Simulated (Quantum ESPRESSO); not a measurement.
# Angle-resolved view of the (211) face of fcc Al (16-atom slab), part 2 of 7

Wanted: the bands by layer, the work function or ionisation potential, and valence spectra of the (211) face of fcc Al (16-atom slab).

Quantum ESPRESSO 7.5; DFT, PBEsol, plane waves, ultrasoft GBRV pseudopotentials, scalar-relativistic.

So far. Step 2 (The crystal that the slab is cut from: self-consistent …): The run ends at a pressure of -2.10 GPa.

## (3) The crystal that the slab is cut from: levels for the DOS

The levels for the density of states are solved on the fixed potential, without another SCF cycle.

nscf.in reads:

```
&control
  calculation = 'nscf'
  prefix = 'pes'
  outdir = './tmp'
  pseudo_dir = './pp'
  verbosity = 'high'
/
&system
  ibrav = 0
  nat = 1
  ntyp = 1
  ecutwfc = 40.0
  ecutrho = 200.0
  occupations = 'smearing'
  nbnd = 14
  smearing = 'fd'
  degauss = 0.00367
/
&electrons
  conv_thr = 6e-09
  mixing_beta = 0.5
  electron_maxstep = 120
  diago_full_acc = .true.
/
ATOMIC_SPECIES
Al 26.9815 al_pbesol_v1.uspp.F.UPF
CELL_PARAMETERS angstrom
 0.000000000 2.024805000 2.024805000
 2.024805000 0.000000000 2.024805000
 2.024805000 2.024805000 0.000000000
ATOMIC_POSITIONS crystal
Al 0.000000000 0.000000000 0.000000000
K_POINTS automatic
20 20 20 0 0 0
```

The run is started by

```console
> OMP_NUM_THREADS=1 mpirun -n 4 pw.x -nk 4 -in nscf.in > nscf.out
```

Log:

```text
[banner, memory and clock lines left out]
Program PWSCF v.7.5 starts

          URL

     Atomic positions and unit cell read from directory:
     ./tmp/pes.save/

     Message from routine setup:
     using ibrav=0 with symmetry is DISCOURAGED, use correct ibrav instead

     G-vector sticks info

     bravais-lattice index     =            0
     lattice parameter (alat)  =       5.4112  a.u.
     unit-cell volume          =     112.0408 (a.u.)^3
     number of atoms/cell      =            1
     number of atomic types    =            1
     number of electrons       =         3.00
     number of Kohn-Sham states=           14
     kinetic-energy cutoff     =      40.0000  Ry
     charge density cutoff     =     200.0000  Ry
     Exchange-correlation= SLA  PW   PSX  PSC
                           (   1   4  10   8   0   0   0)

     celldm(1)=   5.411243  celldm(2)=   0.000000  celldm(3)=   0.000000
     celldm(4)=   0.000000  celldm(5)=   0.000000  celldm(6)=   0.000000

     crystal axes: (cart. coord. in units of alat)
               a(1) = (   0.000000   0.707107   0.707107 )
               a(2) = (   0.707107   0.000000   0.707107 )
               a(3) = (   0.707107   0.707107   0.000000 )

     reciprocal axes: (cart. coord. in units 2 pi/alat)
               b(1) = ( -0.707107  0.707107  0.707107 )
               b(2) = (  0.707107 -0.707107  0.707107 )
               b(3) = (  0.707107  0.707107 -0.707107 )

     PseudoPot. # 1 for Al read from file:
     ./pp/al_pbesol_v1.uspp.F.UPF
     Pseudo is Ultrasoft + core correction, Zval =  3.0
     Generated by new atomic code, or converted to UPF format
     Using radial grid of  893 points,  3 beta functions with:
                l(1) =   0
                l(2) =   1
                l(3) =   2
     Q(r) pseudized with  8 coefficients,  rinner =    0.900   0.900   0.900
                                                       0.900   0.900

     atomic species   valence    mass     pseudopotential
     Al                3.00    26.98150     Al( 1.00)

     48 Sym. Ops., with inversion, found

                                    s                        frac. trans.

      isym =  1     identity

 cryst.   s( 1) = (     1          0          0      )
                  (     0          1          0      )
                  (     0          0          1      )

 cart.    s( 1) = (  1.0000000 -0.0000000  0.0000000 )
                  ( -0.0000000  1.0000000  0.0000000 )
                  ( -0.0000000  0.0000000  1.0000000 )

      isym =  2     180 deg rotation - cart. axis [0,0,1]

 cryst.   s( 2) = (     0          1         -1      )
                  (     1          0         -1      )
                  (     0          0         -1      )

 cart.    s( 2) = ( -1.0000000  0.0000000  0.0000000 )
                  (  0.0000000 -1.0000000  0.0000000 )
                  (  0.0000000 -0.0000000  1.0000000 )

      isym =  3     180 deg rotation - cart. axis [0,1,0]

 cryst.   s( 3) = (     0         -1          1      )
                  (     0         -1          0      )
                  (     1         -1          0      )

 cart.    s( 3) = ( -1.0000000 -0.0000000 -0.0000000 )
                  (  0.0000000  1.0000000 -0.0000000 )
                  (  0.0000000  0.0000000 -1.0000000 )

      isym =  4     180 deg rotation - cart. axis [1,0,0]

 cryst.   s( 4) = (    -1          0          0      )
                  (    -1          0          1      )
                  (    -1          1          0      )

 cart.    s( 4) = (  1.0000000  0.0000000 -0.0000000 )
                  ( -0.0000000 -1.0000000 -0.0000000 )
                  ( -0.0000000 -0.0000000 -1.0000000 )

      isym =  5     180 deg rotation - cart. axis [1,1,0]

 cryst.   s( 5) = (    -1          0          1      )
[...]
cart.    s( 5) = ( -0.0000000  1.0000000 -0.0000000 )
[...]
isym =  6     180 deg rotation - cart. axis [1,-1,0]

 cryst.   s( 6) = (     0         -1          0      )
[...]
cart.    s( 6) = (  0.0000000 -1.0000000 -0.0000000 )
[...]
isym =  7      90 deg rotation - cart. axis [0,0,-1]

 cryst.   s( 7) = (     0          1          0      )
[...]
cart.    s( 7) = (  0.0000000  1.0000000  0.0000000 )
[...]
isym =  8      90 deg rotation - cart. axis [0,0,1]

 cryst.   s( 8) = (     1          0         -1      )
[...]
cart.    s( 8) = ( -0.0000000 -1.0000000  0.0000000 )
[...]
isym =  9     180 deg rotation - cart. axis [1,0,1]

 cryst.   s( 9) = (    -1          1          0      )
[...]
cart.    s( 9) = (  0.0000000  0.0000000  1.0000000 )
[...]
isym = 10     180 deg rotation - cart. axis [-1,0,1]

 cryst.   s(10) = (     0          0         -1      )
[...]
cart.    s(10) = ( -0.0000000  0.0000000 -1.0000000 )
[...]
isym = 11      90 deg rotation - cart. axis [0,1,0]

 cryst.   s(11) = (     0          0          1      )
[...]
cart.    s(11) = ( -0.0000000 -0.0000000  1.0000000 )
[...]
isym = 12      90 deg rotation - cart. axis [0,-1,0]

 cryst.   s(12) = (     1         -1          0      )
[...]
cart.    s(12) = (  0.0000000 -0.0000000 -1.0000000 )
[...]
isym = 13     180 deg rotation - cart. axis [0,1,1]

 cryst.   s(13) = (     1          0          0      )
[...]
cart.    s(13) = ( -1.0000000  0.0000000 -0.0000000 )
[...]
isym = 14     180 deg rotation - cart. axis [0,1,-1]

 cryst.   s(14) = (    -1          0          0      )
[...]
cart.    s(14) = ( -1.0000000 -0.0000000  0.0000000 )
[...]
isym = 15      90 deg rotation - cart. axis [-1,0,0]

 cryst.   s(15) = (     0         -1          1      )
[...]
cart.    s(15) = (  1.0000000 -0.0000000 -0.0000000 )
[...]
isym = 16      90 deg rotation - cart. axis [1,0,0]

 cryst.   s(16) = (     0          1         -1      )
[...]
cart.    s(16) = (  1.0000000  0.0000000  0.0000000 )
[...]
isym = 17     120 deg rotation - cart. axis [-1,-1,-1]

 cryst.   s(17) = (     0          0          1      )
[...]
cart.    s(17) = (  0.0000000  1.0000000 -0.0000000 )
[...]
isym = 18     120 deg rotation - cart. axis [-1,1,1]

 cryst.   s(18) = (     1         -1          0      )
[...]
k = 0.1061 0.1061-0.1061 (   489 PWs)   bands (ev):

    -2.7290  15.0435  19.1429  19.1429  22.2219  23.4575  23.4575  24.9919
    24.9919  28.0836  28.4982  34.3549  35.6933  35.6933

     occupation numbers
     1.0000   0.0000   0.0000   0.0000   0.0000   0.0000   0.0000   0.0000
     0.0000   0.0000   0.0000   0.0000   0.0000   0.0000

          k = 0.1414 0.1414-0.1414 (   489 PWs)   bands (ev):

    -2.2574  13.0864  18.8064  18.8064  22.0694  23.2016  23.2016  25.3280
    25.3280  27.2041  30.3342  36.0928  37.6148  37.6148

     occupation numbers
     1.0000   0.0000   0.0000   0.0000   0.0000   0.0000   0.0000   0.0000
     0.0000   0.0000   0.0000   0.0000   0.0000   0.0000

          k = 0.1768 0.1768-0.1768 (   483 PWs)   bands (ev):

    -1.6529  11.2049  18.5751  18.5751  21.9518  22.3593  22.3593  26.3024
    26.4364  26.4364  32.0666  38.2156  39.6615  39.6615

     occupation numbers
     1.0000   0.0000   0.0000   0.0000   0.0000   0.0000   0.0000   0.0000
     0.0000   0.0000   0.0000   0.0000   0.0000   0.0000

          k = 0.2121 0.2121-0.2121 (   483 PWs)   bands (ev):

    -0.9172   9.4137  18.4532  18.4532  21.5157  21.5157  21.9084  25.4345
    27.7400  27.7400  33.7105  40.6007  41.6033  41.6033

     occupation numbers
     1.0000   0.0000   0.0000   0.0000   0.0000   0.0000   0.0000   0.0000
     0.0000   0.0000   0.0000   0.0000   0.0000   0.0000

          k = 0.2475 0.2475-0.2475 (   486 PWs)   bands (ev):

    -0.0521   7.7223  18.4423  18.4423  20.7547  20.7547  21.9613  24.6327
    29.1382  29.1382  35.2806  41.9435  41.9435  43.1210

     occupation numbers
     1.0000   0.8977   0.0000   0.0000   0.0000   0.0000   0.0000   0.0000
     0.0000   0.0000   0.0000   0.0000   0.0000   0.0000

          k = 0.2828 0.2828-0.2828 (   477 PWs)   bands (ev):

[...]
occupation numbers
[...]
k = 0.3182 0.3182-0.3182 (   470 PWs)   bands (ev):

[...]
occupation numbers
[...]
k =-0.3536-0.3536 0.3536 (   476 PWs)   bands (ev):

[...]
occupation numbers
[...]
k = 0.0707 0.0000-0.0000 (   503 PWs)   bands (ev):

[...]
occupation numbers
[...]
k = 0.1061 0.0354-0.0354 (   502 PWs)   bands (ev):

[...]
occupation numbers
[...]
k = 0.1414 0.0707-0.0707 (   495 PWs)   bands (ev):

[...]
occupation numbers
[...]
k = 0.1768 0.1061-0.1061 (   489 PWs)   bands (ev):

[...]
occupation numbers
[...]
k = 0.2121 0.1414-0.1414 (   485 PWs)   bands (ev):

[...]
occupation numbers
[...]
k = 0.2475 0.1768-0.1768 (   482 PWs)   bands (ev):

[...]
k = 0.2828 0.2121-0.2121 (   486 PWs)   bands (ev):

[...]
k =-0.3182-0.3889 0.3889 (   472 PWs)   bands (ev):

[...]
k =-0.2828-0.3536 0.3536 (   475 PWs)   bands (ev):

[...]
k =-0.2475-0.3182 0.3182 (   476 PWs)   bands (ev):

[...]
k =-0.2121-0.2828 0.2828 (   484 PWs)   bands (ev):

[...]
k =-0.1768-0.2475 0.2475 (   487 PWs)   bands (ev):

[...]
k =-0.1414-0.2121 0.2121 (   481 PWs)   bands (ev):

[...]
k =-0.1061-0.1768 0.1768 (   487 PWs)   bands (ev):

[...]
k =-0.0707-0.1414 0.1414 (   491 PWs)   bands (ev):

[...]
k =-0.0354-0.1061 0.1061 (   499 PWs)   bands (ev):

[...]
k =-0.0000-0.0707 0.0707 (   497 PWs)   bands (ev):

[...]
k =-0.2828-0.4243 0.4243 (   477 PWs)   bands (ev):

[...]
k =-0.2475-0.3889 0.3889 (   477 PWs)   bands (ev):

[...]
k =-0.2121-0.3536 0.3536 (   475 PWs)   bands (ev):

[...]
k =-0.1768-0.3182 0.3182 (   479 PWs)   bands (ev):

[...]
k =-0.1414-0.2828 0.2828 (   484 PWs)   bands (ev):

[...]
k = 0.0000-0.1414 0.1414 (   493 PWs)   bands (ev):

[...]
k = 0.2121-0.0000 0.0000 (   488 PWs)   bands (ev):

[...]
k = 0.0000-0.2828 0.2828 (   485 PWs)   bands (ev):

[...]
k = 0.3536 0.0000 0.0000 (   480 PWs)   bands (ev):

[...]
k = 0.0000-0.3536 0.3536 (   481 PWs)   bands (ev):

[...]
k = 0.4243-0.0000 0.0000 (   480 PWs)   bands (ev):

[...]
k = 0.6364-0.0000 0.0000 (   468 PWs)   bands (ev):

[...]
k = 0.0000-0.6364 0.6364 (   470 PWs)   bands (ev):

[...]
k =-0.7071 0.0000 0.0000 (   468 PWs)   bands (ev):

[...]
k = 0.1414 0.0707 0.0000 (   501 PWs)   bands (ev):

[...]
k = 0.2828 0.1414-0.0707 (   482 PWs)   bands (ev):

[...]
k = 0.3182 0.1768-0.1061 (   482 PWs)   bands (ev):

[...]
k = 0.3536 0.2121-0.1414 (   480 PWs)   bands (ev):

[...]
k = 0.3889 0.2475-0.1768 (   481 PWs)   bands (ev):

[...]
k =-0.2121-0.3536 0.4243 (   472 PWs)   bands (ev):

[...]
k =-0.1768-0.3182 0.3889 (   477 PWs)   bands (ev):

[...]
k =-0.1414-0.2828 0.3536 (   483 PWs)   bands (ev):

[...]
k =-0.1061-0.2475 0.3182 (   482 PWs)   bands (ev):

[...]
k =-0.0707-0.2121 0.2828 (   483 PWs)   bands (ev):

[...]
k =-0.0354-0.1768 0.2475 (   486 PWs)   bands (ev):

[...]
occupation numbers
[...]
k = 0.0000-0.1414 0.2121 (   490 PWs)   bands (ev):

[...]
occupation numbers
[...]
k = 0.2828 0.0707 0.0000 (   484 PWs)   bands (ev):

[...]
occupation numbers
[...]
k = 0.3182 0.1061-0.0354 (   480 PWs)   bands (ev):

[...]
occupation numbers
[...]
k = 0.3536 0.1414-0.0707 (   482 PWs)   bands (ev):

    -0.6510  11.2399  14.6633  16.3795  18.1136  21.5870  25.5709  27.5344
    30.0021  30.7354  35.0562  37.9065  39.7295  41.0803

     occupation numbers
     1.0000   0.0000   0.0000   0.0000   0.0000   0.0000   0.0000   0.0000
     0.0000   0.0000   0.0000   0.0000   0.0000   0.0000

          k = 0.3889 0.1768-0.1061 (   480 PWs)   bands (ev):

     0.1239   9.5233  14.5443  15.4887  18.1107  22.8575  24.8336  27.5690
    29.6726  31.5125  36.7834  39.5217  41.7692  41.9553

     occupation numbers
     1.0000   0.0000   0.0000   0.0000   0.0000   0.0000   0.0000   0.0000
     0.0000   0.0000   0.0000   0.0000   0.0000   0.0000

          k = 0.4243 0.2121-0.1414 (   479 PWs)   bands (ev):

     1.0265   7.8916  14.4865  14.7782  18.1811  23.8670  24.5157  27.6162
    29.1286  32.4239  38.1869  39.2872  42.0778  42.7810

     occupation numbers
     1.0000   0.2284   0.0000   0.0000   0.0000   0.0000   0.0000   0.0000
     0.0000   0.0000   0.0000   0.0000   0.0000   0.0000

          k =-0.2475-0.4596 0.5303 (   476 PWs)   bands (ev):

     2.0537   6.3604  13.9909  14.7455  18.3524  23.4310  25.6530  27.7241
    28.8130  32.6144  38.2867  39.3796  41.2389  44.8019

     occupation numbers
     1.0000   1.0000   0.0000   0.0000   0.0000   0.0000   0.0000   0.0000
     0.0000   0.0000   0.0000   0.0000   0.0000   0.0000

          k =-0.2121-0.4243 0.4950 (   473 PWs)   bands (ev):

     3.1991   4.9415  13.4577  14.9911  18.6
```

Run time: 4.9 s. Hardware: 4 MPI ranks of Arm Neoverse V1, shared host; 19 s of CPU time.

Numbers from this step:

```yaml
fermi_energy: 7.831 eV
```

(Continued in part 3 of 7.)

[Logs are printed without paths, hosts, clocks, repeated set-up lines and the standing remarks that a program may print on its own settings, such as how far it seeks lower states.]

[Hosts, paths, dates, database ids (printed as entryN), source tags and the programs' standing remarks are cut or masked in the printed files.]

[Maps of the electrostatic potential energy from the unnamed code leave out the sawtooth potential of an applied field or a dipole correction, so their vacuum need not be flat; work functions include it.]
